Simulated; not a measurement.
## Band gap of PtSe2 (1T monolayer) from density functionals to GW

Wanted: a ladder of band gaps for PtSe2 (1T monolayer), cheapest first.

Main program and level: unnamed code; density functionals, hybrids and G0W0, plane waves, PAW.

**What was measured.**

- Gap 1.9 ± 0.05 eV: quasiparticle gap from STS, domains aligned with graphene; scanning tunneling spectroscopy; 8.5 K; monolayer (MBE-grown monolayer on epitaxial bilayer graphene, twist angle near 0 deg) on bilayer graphene on SiC(0001) (“Angular dependence of the interlayer coupling at the interface between two dimensional materials 1T-PtSe2 and graphene”, 2023, arxiv:2311.08165).

- Gap 2 ± 0.1 eV: gap of 1 ML on HOPG, earlier report; monolayer on HOPG (quoted in “Atomic-layer controlled THz Spintronic emission from Epitaxially grown Two dimensional PtSe2/ferromagnet heterostructures”, 2023, arxiv:2305.06895).

- Gap 1.95 ± 0.05 eV: quasiparticle gap of 1 ML from STS, average over islands; scanning tunnelling spectroscopy; monolayer (MBE-grown monolayer islands on bilayer graphene) on bilayer graphene on SiC(0001) (“Atomic-layer controlled THz Spintronic emission from Epitaxially grown Two dimensional PtSe2/ferromagnet heterostructures”, 2023, arxiv:2305.06895).

### 1. Set-up

The cell holds 3 atoms: 1 Pt and 2 Se. Its edges and angles: a = 3.703 Å, b = 3.703 Å, c = 28.400 Å, α = 90.0°, β = 90.0°, γ = 120.0°. Vacuum lies along c.

The structure was relaxed with PBEsol. The runs that relaxed it are not among those shown. Spin-orbit coupling is left out unless a step names it. The Coulomb interaction is cut off across the vacuum.

### 2. PBEsol on the 6×6×1 mesh

Levels along a band path, at the cheap level, show where the edges lie and whether the meshes to come will hold them.

This step: DFT, PBEsol, plane waves, PAW; PAW set soft_1.

Contents of input.yaml:

```yaml
crystal:
  lattice:
    - [3.7031659121, 0.0, 0.0]
    - [-1.851582956, 3.2070357543, 0.0]
    - [0.0, 0.0, 28.4]
  atoms:
    - { symbol: Pt, position: [0.0, 0.0, 0.5] }
    - { symbol: Se, position: [0.3333333333, 0.6666666667, 0.5454944555] }
    - { symbol: Se, position: [0.6666666667, 0.3333333333, 0.4545055445] }
  periodic: [true, true, false]
kpoints:
  mp_grid: { grid: [6, 6, 1] }
  band_path:
    path:
      - [0, 0, 0]
      - [0.5, 0, 0]
      - [0.3333333333333, 0.3333333333333, 0]
      - [0, 0, 0]
    npoints: 10
hamiltonian:
  xc: pbesol
  pseudopotentials: { kind: paw, paw: { folder: soft_1 }, xc_functional: pbe }
scf:
  occupations: { method: fermi_dirac, width: 0.02 }
  n_extra_bands: 5
output:
  eigenvalues: true
  forces: true
  stress: true
  write_density: true
  write_potential: true
  elf: true
  volumetric_format: npy
```

Command:

```
dft run input.yaml --threads 3 --pin off --max-ram 92160MiB --backend cuda --events-out ev --progress --plain --runs-dir out --devices 1 --max-vram 13GiB
```

Numbers of over 12 decimals in the logs are rounded to 6 here.

Log:

```text
scf.n_extra_bands = 5 over 25 filled bands (N_el = 50.0): the run solves 30 bands
GPUs: using 1 of 1 available (devices: 1).
Engine: dft, x86_64-unknown-linux-gnu
Pseudopotentials: kind: paw
Pseudopotential: Pt, paw, valence charge 18, recommended cutoff 420 eV (normal), soft_1/Pt.paw
Pseudopotential: Se, paw, valence charge 16, recommended cutoff 420 eV (normal), soft_1/Se.paw
Functional definition: PBEsol
  exchange = pbesol_x
  correlation = pbesol_c
device memory: the entry about to start is reckoned to put 4.2 GiB on a device that reports 36.9 GiB free (of which the cap on the GPU budget leaves the run 13.0 GiB)
GPU FFT provider: cuFFT
GPU libraries: cuBLAS 13.8.2, cuFFT 12.4.0, cuSOLVER 12.3.4
Crystal: 3 atoms, lattice volume = 337.284 Å³
Basis set: ecut = 420 eV, 6635 PW (Γ), exchange–correlation on 50×50×384 points (8 copies of the dense FFT grid, shifted against one another)
Bands: 30, of which v1, the nominal top of the filled ones, is band 25 counted from 1 (24 counted from 0)
Symmetry: 12 space group operations
Space group: P-3m1 (ITA 164), of the structure as read, at distance tolerance 7.0e-5 Å
k-points: 7 of 36
Non-local potential: Pt, projectors of the file, l = 0: 3, l = 1: 2, l = 2: 2, l = 3: 1
Non-local potential: Se, projectors of the file, l = 0: 2, l = 1: 2, l = 2: 3, l = 3: 1
PAW form: soft (Blöchl's): semilocal exchange-correlation on the pseudo side does not see the compensation charge
PAW frozen core: Pt, regenerated for the run's functional, and the local potential with it (the file was generated under x = pbe(κ = 0.804, μ = 0.219515), c = pbe(β = 0.066725))
PAW frozen core: Se, regenerated for the run's functional, and the local potential with it (the file was generated under x = pbe(κ = 0.804, μ = 0.219515), c = pbe(β = 0.066725))
PAW one-centre angular grid: Pt, 590 points (default); XC on 64 Gauss nodes
PAW one-centre angular grid: Se, 590 points (default); XC on 64 Gauss nodes
Initial density: superposition of atomic densities (neutral atoms: chi_scale 0, normalization atom)
Initial wavefunctions: pseudopotential atomic-orbital guess
GPU buffer pool allocated for 120000 grid points (all kernels)
GPU transforms: local potential and band sums: pruned to the plane-wave sphere, on 25×25×192
Functional: x = pbesol(κ = 0.804, μ = 0.123457), c = pbesol(β = 0.046)
SCF iter   1: F=—  HF=-23235.814423 eV  |F-HF|=—  |Δ(HF+E_count)|=         —  Δρ=3.51e-2  dr2=4.49e0  ethr=3.10e-3  ⟨swp⟩=13.1  Hψ=1288  notcnv=0
preconditioner: auto → Resta (q_TF=auto, 1.985 Å⁻¹)  ε∞=2.0  [insulator: Δε(μ)=1.869 eV  Ē_g=9.471 eV  σ=0.020 eV  W_gap=1.00  n_scr=34 (ndim 8)  ℏωp=9.5 eV  f_vac=0.778  D(μ)=0.00/eV (n_scr^D=0)  ε∞_Penn≈2.0  vacuum switching on, ρ_ref=6.5e-3 e/Å³]
SCF iter   2: F=—  HF=-23235.525124 eV  |F-HF|=—  |Δ(HF+E_count)|=   2.89e-1  Δρ=2.12e-2  dr2=3.03e0  ethr=3.10e-3  ⟨swp⟩=4.1  Hψ=592  notcnv=0  defer=7
SCF iter   3: F=—  HF=-23234.947750 eV  |F-HF|=—  |Δ(HF+E_count)|=   5.77e-1  Δρ=8.23e-3  dr2=9.40e-2  ethr=3.10e-3  ⟨swp⟩=3.0  Hψ=437  notcnv=0  defer=6
SCF iter   4: F=—  HF=-23234.921575 eV  |F-HF|=—  |Δ(HF+E_count)|=   2.62e-2  Δρ=7.32e-4  dr2=7.85e-4  ethr=1.88e-4  ⟨swp⟩=3.9  Hψ=458  notcnv=0  defer=7
SCF iter   5: F=—  HF=-23234.921451 eV  |F-HF|=—  |Δ(HF+E_count)|=   1.24e-4  Δρ=2.29e-4  dr2=1.38e-4  ethr=1.57e-6  ⟨swp⟩=3.9  Hψ=543  notcnv=0  defer=7
SCF iter   6: F=—  HF=-23234.921463 eV  |F-HF|=—  |Δ(HF+E_count)|=   1.18e-5  Δρ=7.47e-5  dr2=1.63e-5  ethr=2.77e-7  ⟨swp⟩=4.0  Hψ=506  notcnv=0  defer=7
SCF iter   7: F=—  HF=-23234.921705 eV  |F-HF|=—  |Δ(HF+E_count)|=   2.42e-4  Δρ=1.61e-5  dr2=1.01e-6  ethr=3.26e-8  ⟨swp⟩=2.9  Hψ=414  notcnv=0  defer=7
SCF iter   8: F=-23234.921706 eV  HF=-23234.921706 eV  |F-HF|=4.70e-8  |Δ(HF+E_count)|=   8.82e-7  Δρ=5.88e-6  dr2=8.03e-8  ethr=2.00e-10  ⟨swp⟩=26.7  Hψ=2467  notcnv=0
SCF 1 converged in 8 iterations: F = -23234.921706 eV  dr2 = 8.03e-8
[...]
device memory: the entry about to start is reckoned to put 3.0 GiB on a device that reports 37.7 GiB free (of which the cap on the GPU budget leaves the run 13.0 GiB)
NSCF: frozen V_eff on 31 k-points
WARN: The output density's exchange-correlation potential varies sharply where the density is thin. Do not read a vacuum level from v_tot or v_xc, or from such a field of the output density. On a cell that repeats whose density bears no net charge and no dipole along the vacuum's axis use v_es (v_loc + v_h of the components); under efield.dipole_correction with no amplitude use v_es + v_field, which holds any externa [...]
SCF converged after 8 iterations
Free energy (F): -23234.921706 eV
Harris-Foulkes:  -23234.921706 eV  (|F-HF|=4.70e-8)
Internal energy: -23234.921706 eV  (E = F + TS)
E sigma→0 (E₀):  -23234.921706 eV
Fermi energy:    -4.906048 eV
--- Per-component energies (eV) ---
  E_band       = -1853.370058
  E_kinetic    = 817.395352
  E_local      = -117399.662113  (includes V_loc(G=0)·N_el)
  E_nonlocal   = -497.857002
  E_hartree    = 58188.880228
  E_xc         = -399.680220
  E_vxc        = -450.904203  (∫ρ·V_xc dr)
  E_paw        = -13519.148257  (= ΣΔE_a)
  E_vpaw       = -700.087284  (= ΣTr[D̂ρ^β])
  E_aug_tail   = 0.000393  (compensation charges beyond the density's cutoff)
  E_ewald      = 49572.845979
  E_core_change = 2.303935  (= ΣΔE_core)
  E_smearing   = -0.000000  (= −TS)
  E_closure    = -0.000000  (closes the sum)
  Σ components = -23234.921706   (vs F -23234.921706, Δ=0.00e0)
--- Forces (eV/Å), atoms counted from 1 ---
  atom   1  Pt     0.00000000    -0.00000000     0.00000000
  atom   2  Se    -0.00000000     0.00000000     0.00666296
  atom   3  Se     0.00000000    -0.00000000    -0.00666296
  max |Σ_I F_I| component: 1.73e-18 eV/Å
--- 2D stress c σ (N/m, compression-positive) ---
        0.010643      -0.000000       0.000000
        0.000000       0.010643       0.000000
        0.000000       0.000000       0.000000
  P = ½ c Tr σ = 0.0106 N/m
--- Band table (eV; the first three rows and the last of 7) ---
  k-point 0: bands = [... 21 lower, -6.9665, -6.3555, -5.7516, -5.7516, -2.6584, -2.6584, -1.1033 (-1.1035°), -0.5077, ... 1 higher]
  k-point 1: bands = [... 21 lower, -7.7211, -5.9572, -5.8963, -5.8251, -4.0597, -3.0004, -0.2759 (-0.2773°), 0.0153, ... 1 higher]
  k-point 2: bands = [... 21 lower, -8.0814, -7.1383, -6.6317, -6.2995, -3.8926, -3.0427, -0.7549, 0.8598, ... 1 higher]
  k-point 6: bands = [... 21 lower, -8.3513, -8.0512, -6.7271, -6.7271, -3.8997, -3.8997, 0.4754, 2.5005, ... 1 higher]
  ° read free of the cell's end (the report's vacuum.weakly_bound_levels)
```

The job ended after 9.5 s (1 × NVIDIA H100 80GB HBM3 (shared by 6 runs) with 3 threads of AMD EPYC 7R13 (Zen 3), shared host; peak memory 1 GiB; 12 s of CPU time).

This step gave:

```yaml
filled_bands: 25
gap: 1.424 eV
valence_top_at: k = (0.033, 0.033, 0.000)
conduction_bottom_at: k = (0.250, 0.000, 0.000)
least_direct_gap: 1.587 eV
cell_height: 28.40 Å
thickness_between_outer_atoms: 2.584 Å
ionisation_potential_top_face: 5.748 eV
electron_affinity_top_face: 4.323 eV
```

The gap is indirect, with the least direct gap 0.16 eV higher.

### 3. PBEsol+SOC on the 9×9×1 mesh

Spin-orbit coupling can split or shift the edges; a non-collinear run measures by how much.

This step: DFT, PBEsol with spin-orbit coupling, plane waves, PAW; PAW set soft_1.

input.yaml: that of step 2 with these lines changed.

```diff
@@ -11,3 +11,3 @@
 kpoints:
-  mp_grid: { grid: [6, 6, 1] }
+  mp_grid: { grid: [9, 9, 1] }
   band_path:
@@ -21,6 +21,9 @@
   xc: pbesol
-  pseudopotentials: { kind: paw, paw: { folder: soft_1 }, xc_functional: pbe }
+  pseudopotentials: { kind: paw_fr, paw: { folder: soft_1 }, xc_functional: pbe }
 scf:
-  occupations: { method: fermi_dirac, width: 0.02 }
-  n_extra_bands: 5
+  occupations: { method: fixed }
+  n_extra_bands: 10
+magnetization:
+  noncollinear: true
+  spin_orbit: true
 output:
@@ -29,5 +32 @@
   stress: true
-  write_density: true
-  write_potential: true
-  elf: true
-  volumetric_format: npy
```

Log:

```text
[...]
GPUs: using 1 of 1 available (devices: 1).
[...]
non-collinear run that drives no moment, with spin-orbit: no starting moment large enough to seed its density (crystal.atoms[].spin), no starting occupations that ask for one, no magnetisation constraint and no magnetic field, so the semilocal B_xc is pinned to zero
[...]
GPU FFT provider: cuFFT
GPU libraries: cuBLAS 13.8.2, cuFFT 12.4.0, cuSOLVER 12.3.4
Crystal: 3 atoms, lattice volume = 337.284 Å³
Basis set: ecut = 420 eV, 6635 PW (Γ), exchange–correlation on 50×50×384 points (8 copies of the dense FFT grid, shifted against one another)
Bands: 60, of which v1, the nominal top of the filled ones, is band 50 counted from 1 (49 counted from 0)
Symmetry: 12 space group operations + 12 with time reversal
[...]
k-points: 12 of 81
[...]
--- Forces (eV/Å), atoms counted from 1 ---
  atom   1  Pt     0.00000000     0.00000000     0.00000000
  atom   2  Se    -0.00000000     0.00000000     0.03845807
  atom   3  Se     0.00000000    -0.00000000    -0.03845807
  max |Σ_I F_I| component: 6.94e-18 eV/Å
--- 2D stress c σ (N/m, compression-positive) ---
        0.013077      -0.000000       0.000000
       -0.000000       0.013077       0.000000
        0.000000       0.000000       0.000000
  P = ½ c Tr σ = 0.0131 N/m
--- Band table (eV; the first three rows and the last of 12) ---
  k-point 0: bands = [... 46 lower, -5.9076, -5.9076, -5.5344, -5.5344, -2.6834, -2.6834, -2.6198, -2.6198, ... 6 higher]
  k-point 1: bands = [... 46 lower, -5.8750, -5.8750, -5.5876, -5.5876, -3.4863, -3.4863, -2.8490, -2.8490, ... 6 higher]
  k-point 2: bands = [... 46 lower, -5.9532, -5.9532, -5.7308, -5.7308, -4.3194, -4.3194, -3.0752, -3.0752, ... 6 higher]
  k-point 11: bands = [... 46 lower, -6.7682, -6.7682, -6.6131, -6.6131, -3.8852, -3.8852, -3.8747, -3.8747, ... 6 higher]
  ° read free of the cell's end (the report's vacuum.weakly_bound_levels)
[key lines of the parts left out:]
SCF converged after 8 iterations
Magnetization: |M| = 0.0000 μB,  M = (+0.0000, +0.0000, +0.0000) μB
Free energy (F): -23269.224838 eV
Fermi energy:    -5.534420 eV
```

Elapsed: 12 s, on 1 × NVIDIA H100 80GB HBM3 (shared by 6 runs) with 3 threads; peak memory 1.5 GiB; 25 s of CPU time.

This step gave:

| Item | Value |
| --- | --- |
| filled bands | 50 |
| gap | 1.215 eV |
| valence top at | Γ |
| conduction bottom at | k = (0.000, 0.222, 0.000) |
| least direct gap | 1.411 eV |
| cell height | 28.40 Å |
| thickness between outer atoms | 2.584 Å |
| ionisation potential (top face) | 5.534 eV |
| electron affinity (top face) | 4.319 eV |

The gap stands −0.21 eV against PBEsol.

### 4. r2SCAN on the 9×9×1 mesh

r2SCAN sits between gradient functionals and hybrids in what it does to gaps, at little more than semilocal cost.

This step: DFT, r2SCAN, plane waves, PAW; PAW set soft_1.

input.yaml, the sections that differ from step 3:

```yaml
kpoints:
  mp_grid: { grid: [9, 9, 1] }
  band_path:
    path:
      - [0.0, 0.0, 0.0]
      - [0.5, 0.0, 0.0]
      - [0.3333333333, 0.3333333333, 0.0]
      - [0.0333333333, 0.0333333333, 0.0]
      - [0.25, 0.0, 0.0]
      - [0.2, 0.0, 0.0]
    npoints: 1
hamiltonian:
  xc: r2scan
  pseudopotentials: { kind: paw, paw: { folder: soft_1 } }
scf:
  occupations: { method: fixed }
  n_extra_bands: 5
# crystal, output: as in step 3
# magnetization: removed
```

Log:

```text
[...]
GPUs: using 1 of 1 available (devices: 1).
[...]
GPU FFT provider: cuFFT
GPU libraries: cuBLAS 13.8.2, cuFFT 12.4.0, cuSOLVER 12.3.4
Crystal: 3 atoms, lattice volume = 337.284 Å³
Basis set: ecut = 500 eV, 8587 PW (Γ), exchange–correlation on 120×120×864 points (64 copies of the dense FFT grid, shifted against one another)
[...]
k-point 1: bands = [... 21 lower, -7.6809, -6.3527, -6.0874, -6.0209, -3.5049, -2.9094, -0.2379 (-0.2410°), 0.1108, ... 1 higher]
  k-point 2: bands = [... 21 lower, -8.2460, -6.4344, -6.2723, -6.1350, -4.3485, -3.1329, 0.3181 (0.3165°), 0.5403, ... 1 higher]
  k-point 11: bands = [... 21 lower, -8.7560, -8.3238, -7.0500, -7.0500, -3.9339, -3.9339, 0.7117, 2.9674, ... 1 higher]
  ° read free of the cell's end (the report's vacuum.weakly_bound_levels)
[key lines of the parts left out:]
SCF converged after 8 iterations
Free energy (F): -23495.838041 eV
Fermi energy:    -6.010574 eV
P = ½ c Tr σ = 0.8427 N/m
```

The job ended after 7.1 s (1 × NVIDIA H100 80GB HBM3 (shared by 6 runs) with 3 threads; peak memory 1.5 GiB; 8.8 s of CPU time).

Numbers from this step:

| Item | Value |
| --- | --- |
| gap | 1.660 eV |
| valence top at | k = (0.033, 0.033, 0.000) |
| conduction bottom at | k = (0.000, 0.222, 0.000) |
| least direct gap | 1.787 eV |
| ionisation potential (top face) | 6.008 eV |
| electron affinity (top face) | 4.349 eV |

The gap stands +0.24 eV against PBEsol.

### 5. HSE06 on the 6×6×1 mesh

HSE06 mixes in a quarter of exact exchange at short range. Exchange couples all pairs of k points, which makes a full band path dear, so levels are read on the mesh and at chosen points.

This step: DFT, HSE06, plane waves, PAW; PAW set soft_1.

input.yaml: that of step 4 with these lines changed.

```diff
@@ -11,3 +11,3 @@
 kpoints:
-  mp_grid: { grid: [9, 9, 1] }
+  mp_grid: { grid: [6, 6, 1] }
   band_path:
@@ -22,3 +22,3 @@
 hamiltonian:
-  xc: r2scan
+  xc: hse06
   pseudopotentials: { kind: paw, paw: { folder: soft_1 } }
@@ -27,5 +27,4 @@
   n_extra_bands: 5
+  convergence: { dr2_threshold: 1.0e-10 }
 output:
   eigenvalues: true
-  forces: true
-  stress: true
```

Log:

```text
[...]
GPUs: using 1 of 1 available (devices: 1).
[...]
davidson cushion auto → on  (no smearing: the cushion is to keep the highest requested band from converging to the state above it; pin scf.eigensolver.cushion to override)
[...]
GPU FFT provider: cuFFT
GPU libraries: cuBLAS 13.8.2, cuFFT 12.4.0, cuSOLVER 12.3.4
Crystal: 3 atoms, lattice volume = 337.284 Å³
Basis set: ecut = 420 eV, 6635 PW (Γ)
[...]
k-point 0: bands = [... 21 lower, -7.8816, -6.7946, -6.1765, -6.1765, -2.4128, -2.4128, -0.8322, -0.3448, ... 1 higher]
  k-point 1: bands = [... 21 lower, -8.6085, -6.6137, -6.3598, -6.3492, -3.8853, -2.7428, -0.1456, 0.0701, ... 1 higher]
  k-point 2: bands = [... 21 lower, -9.0765, -7.9205, -7.3083, -6.9045, -3.7059, -2.7726, -0.2912, 1.1354, ... 1 higher]
  k-point 6: bands = [... 21 lower, -9.6742, -8.6870, -7.6436, -7.6436, -3.6625, -3.6625, 1.0663, 2.8966, ... 1 higher]
  the weakly bound empty levels are not read free of the cell's end (exact_exchange)
[key lines of the parts left out:]
Free energy (F): -23469.229209 eV
Fermi energy:    -6.176517 eV
```

The job ended after 34 s (1 × NVIDIA H100 80GB HBM3 (shared by 6 runs) with 3 threads; peak memory 1.6 GiB; 50 s of CPU time).

Numbers from this step:

```
gap                             : 2.020 eV
valence top at                  : Γ
conduction bottom at            : k = (0.250, 0.000, 0.000)
least direct gap                : 2.216 eV
ionisation potential (top face) : 6.176 eV
electron affinity (top face)    : 4.156 eV
```

The gap stands +0.60 eV against PBEsol.

### 6. PBE0 on the 6×6×1 mesh

PBE0 differs from HSE06 by long-range exchange, so the pair shows what that tail is worth.

This step: DFT, PBE0, plane waves, PAW; PAW set soft_1.

input.yaml: that of step 5 with these lines changed.

```diff
@@ -22,3 +22,3 @@
 hamiltonian:
-  xc: hse06
+  xc: pbe0
   pseudopotentials: { kind: paw, paw: { folder: soft_1 } }
@@ -27,3 +27,2 @@
   n_extra_bands: 5
-  convergence: { dr2_threshold: 1.0e-10 }
 output:
```

Log:

```text
[...]
GPUs: using 1 of 1 available (devices: 1).
[...]
GPU FFT provider: cuFFT
GPU libraries: cuBLAS 13.8.2, cuFFT 12.4.0, cuSOLVER 12.3.4
Crystal: 3 atoms, lattice volume = 337.284 Å³
Basis set: ecut = 420 eV, 6635 PW (Γ)
Bands: 30, of which v1, the nominal top of the filled ones, is band 25 counted from 1 (24 counted from 0)
Symmetry: 12 space group operations
[...]
k-points: 7 of 36
[...]
k-point 0: bands = [... 21 lower, -8.2877, -7.1680, -6.5106, -6.5106, -2.0643, -2.0643, -0.5525, -0.1313, ... 1 higher]
  k-point 1: bands = [... 21 lower, -9.0130, -6.9771, -6.7006, -6.6903, -3.5725, -2.3958, 0.0978, 0.2740, ... 1 higher]
  k-point 2: bands = [... 21 lower, -9.4874, -8.3026, -7.6713, -7.2607, -3.3735, -2.4166, 0.0648, 1.3947, ... 1 higher]
  k-point 6: bands = [... 21 lower, -10.0959, -9.0568, -8.0312, -8.0312, -3.3130, -3.3130, 1.4452, 3.2536, ... 1 higher]
  the weakly bound empty levels are not read free of the cell's end (exact_exchange)
[key lines of the parts left out:]
Free energy (F): -23466.292682 eV
Fermi energy:    -6.510605 eV
```

It took 31 s on 1 × NVIDIA H100 80GB HBM3 (shared by 6 runs) with 3 threads; peak memory 1.6 GiB.

This step gave:

```yaml
gap: 2.644 eV
valence_top_at: Γ
conduction_bottom_at: k = (0.250, 0.000, 0.000)
least_direct_gap: 2.843 eV
ionisation_potential_top_face: 6.511 eV
electron_affinity_top_face: 3.866 eV
```

The gap stands +1.22 eV against PBEsol.

[end of part 1 of 2]

[Paths, hosts, dates, memory and timing lines, banners, echoed tables and standing remarks are left out of the program output.]

[Logs are printed without paths, hosts, clocks, repeated set-up lines and the standing remarks that a program may print on its own settings, such as how far it seeks lower states.]

[Runs of the session that timed out or met a known fault of the program may be left out.]

[Cells called generated may have been cut or substituted from an entry of the Crystallography Open Database or the Materials Project.]

[Hosts, paths, dates, database ids (printed as entryN), source tags and the programs' standing remarks are cut or masked in the printed files.]
